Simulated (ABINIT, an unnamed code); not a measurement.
# CaGaSiH (P3m1): changed settings of a GW run in ABINIT, part 2 of 2

A base run on CaGaSiH (P3m1), then changed inputs.

ABINIT 10.8.3; LDA and many-body steps on it, plane waves. Known limits of the many-body steps: not at the basis limit; mesh may overstate the screening; no spin-orbit coupling; coarse k mesh.

So far. Step 2 (Screening, 3×3×2 mesh, 63 bands, screening to 114.3 eV): Local fields lower ε∞ by 10 %. On a Γ-centred mesh this coarse the value itself is usually too large, while a short band sum pulls it down. Step 3 (Base): The gap on the mesh goes from 0.31 eV to 1.10 eV, a correction of +0.79 eV.

## Step 5: Contour deformation on a plasmon-pole file

Level of this step: G0W0 on LDA, plane waves, norm-conserving pseudopotentials (ABINIT).

The input, run.abi:

```
acell 3*1.0 Angstrom
rprim 
  4.091099999987 0.000000000003 0.000000000000
  -2.045549999996 3.542996529410 0.000000000000
  0.000000000000 0.000000000000 4.762800000000
ntypat 4
znucl 20 31 14 1
natom 4
typat 1 2 3 4
xred 
  0.333333333333 0.666666666667 0.000000000000
  -0.000000000000 0.000000000000 0.556800000000
  0.666666666667 0.333333333333 0.433700000000
  -0.000000000000 0.000000000000 0.925000000000
pp_dirpath "pseudos"
pseudos "Ca.upf, Ga.upf, Si.upf, H.upf"
ecut 45
ngkpt 3 3 2
nshiftk 1
shiftk 0 0 0
kptopt 1
chksymbreak 0
istwfk *1
occopt 1
irdwfk 1
optdriver 4
nband 63
gwcalctyp 2
ecutsigx 45
symsigma 1
nkptgw 3
kptgw 
  0.0000000000 0.0000000000 0.5000000000
  0.3333333333 0.3333333333 0.0000000000
  0.0000000000 0.0000000000 0.0000000000
bdgw 
  16 21
  17 20
  17 21
ecuteps 4.2
irdscr 1
indata_prefix "in"
outdata_prefix "out"
tmpdata_prefix "tmp"
```

On the command line:

```sh
$ OMP_NUM_THREADS=1 mpirun -n 4 abinit run.abi > log
```

The log of the run:

```text
.Version 10.8.3 of ABINIT. v10.8.2 released Aug 2026.

 Symmetries : space group P3 m 1 (#156); Bravais hP (primitive hexag.)
================================================================================
 Values of the parameters that define the memory need of the present run
     intxc =       0    ionmov =       0      iscf =       7    lmnmax =       6
     lnmax =       6     mgfft =      60  mpssoang =       3    mqgrid =    3001
     natom =       4  nloc_mem =       1    nspden =       1   nspinor =       1
    nsppol =       1      nsym =       6    n1xccc =    2501    ntypat =       4
    occopt =       1   xclevel =       1
-    mband =          63        mffmem =           1         mkmem =           2
       mpw =        6732          nfft =      138240          nkpt =           6
================================================================================
  Rough estimation (10% accuracy) of disk space for files :
================================================================================

--------------------------------------------------------------------------------
------------- Echo of variables that govern the present computation ------------
--------------------------------------------------------------------------------
 -outvars: echo values of preprocessed input variables --------
            acell      1.8897261259E+00  1.8897261259E+00  1.8897261259E+00 Bohr

             bdgw          16      21      17      20      17      21
      chksymbreak           0
             ecut      4.50000000E+01 Hartree
          ecuteps      4.20000000E+00 Hartree
         ecutsigx      4.50000000E+01 Hartree
          ecutwfn      4.50000000E+01 Hartree
-          fftalg         312
        gwcalctyp           2
           irdscr           1
[...]
setmesh: FFT mesh size selected  =    45x   45x   60
          total number of points  =       121500

 Number of electrons calculated from density =   36.0000; Expected =   36.0000
 average of density, n =  0.077274
 r_s =    1.4564
 omega_plasma =   26.8146 [eV]

 === KS Band Gaps ===
  >>>> For spin  1
   Minimum direct gap =   1.2101 [eV], located at k-point      :   0.0000  0.0000  0.5000
   Fundamental gap    =   0.3078 [eV], Top of valence bands at :   0.0000  0.0000  0.5000
                                       Bottom of conduction at :   0.3333  0.3333  0.0000
 SIGMA fundamental parameters:
 CONTOUR DEFORMATION
 number of plane-waves for SigmaX                 6717
 number of plane-waves for SigmaC and W            201
 number of plane-waves for wavefunctions          6717
 number of bands                                    63
 number of independent spin polarizations            1
 number of spinorial components                      1
 number of k-points in IBZ                           6
 number of q-points in IBZ                           6
 number of symmetry operations                       6
 number of k-points in BZ                           18
 number of q-points in BZ                           18
 number of frequencies for dSigma/dE                 9
 frequency step for dSigma/dE [eV]                0.25
 number of omega for Sigma on real axis              0
 max omega for Sigma on real axis  [eV]           0.00
 zcut for avoiding poles [eV]                     0.10

 EPSILON^-1 parameters (SCR file):
 dimension of the eps^-1 matrix on file            201
 dimension of the eps^-1 matrix used               201
 number of plane-waves for wavefunctions          6717
 number of bands                                    63
 number of q-points in IBZ                           6
 number of frequencies                               2
 number of real frequencies                          1
 number of imag frequencies                          1

 matrix elements of self-energy operator (all in [eV])

 Perturbative Calculation

--- !ERROR
message: |
    Fatal error

--- !ERROR
message: |
    Fatal error

--- from the log ---
Fatal error
```

The run stopped with an error.

The fault put into this input: contour deformation on a plasmon-pole file.

## Step 6: Side by side

| run | mesh | bands | screening cutoff (eV) | DFT gap (eV) | gap on the mesh (eV) | direct (eV) | ε∞ used |
| --- | --- | --- | --- | --- | --- | --- | --- |
| base | 3×3×2 | 63 | 114.3 | 0.308 | 1.100 | 2.029 | 35.71 |
| scissors in G | 3×3×2 | 63 | 114.3 | 0.308 | 1.148 | 2.078 | 35.71 |

## Step 7: Summary of results

| Property | Result |
| --- | --- |
| base | 1.100 eV |
| scissors in G | 1.148 eV |
| known limits | not at the basis limit; mesh may overstate the screening; no spin-orbit coupling; coarse k mesh |

In words: Scissors in G: +0.048 eV against base (keys changed: mbpt_sciss). Bands and cutoff are finite, so the gap is not at the basis limit. The miss can reach some tenths of an eV and take either sign; the mesh is an error of its own. In the G0W0 runs levels were corrected at 3 k points alone, so a gap called «on the mesh» is the least over those, and an edge elsewhere would be missed. A denser mesh or path gives a starting gap of 0.11 eV: the GW mesh misses a band edge, so its gaps are not the fundamental one. The 3×3×2 mesh is coarse for this cell, which bears on the long-range parts of exchange and screening. For the LDA start: The RPA ε∞ on this mesh reaches over 25; with a narrow direct gap a coarse mesh can overstate it, and the correction is then too small. The many-body steps are scalar-relativistic: spin-orbit coupling is not in them.

[Paths, hosts, dates, memory and timing lines, banners, echoed tables and standing remarks are left out of the program output.]

[Logs are printed without paths, hosts, clocks, repeated set-up lines and the standing remarks that a program may print on its own settings, such as how far it seeks lower states.]

[Runs of the session that timed out or met a known fault of the program may be left out.]

[Hosts, paths, dates, database ids (printed as entryN), source tags and the programs' standing remarks are cut or masked in the printed files.]

[G0W0 gaps are taken among the corrected bands and points alone; a level outside them can change the order at an edge.]

[Where the unnamed code stands beside ABINIT at settings called matched, ABINIT's density can come from a denser mesh and the files from another edition; pairs whose starting gaps differed by over 0.03 eV were left out, so agreement reads better than it is.]
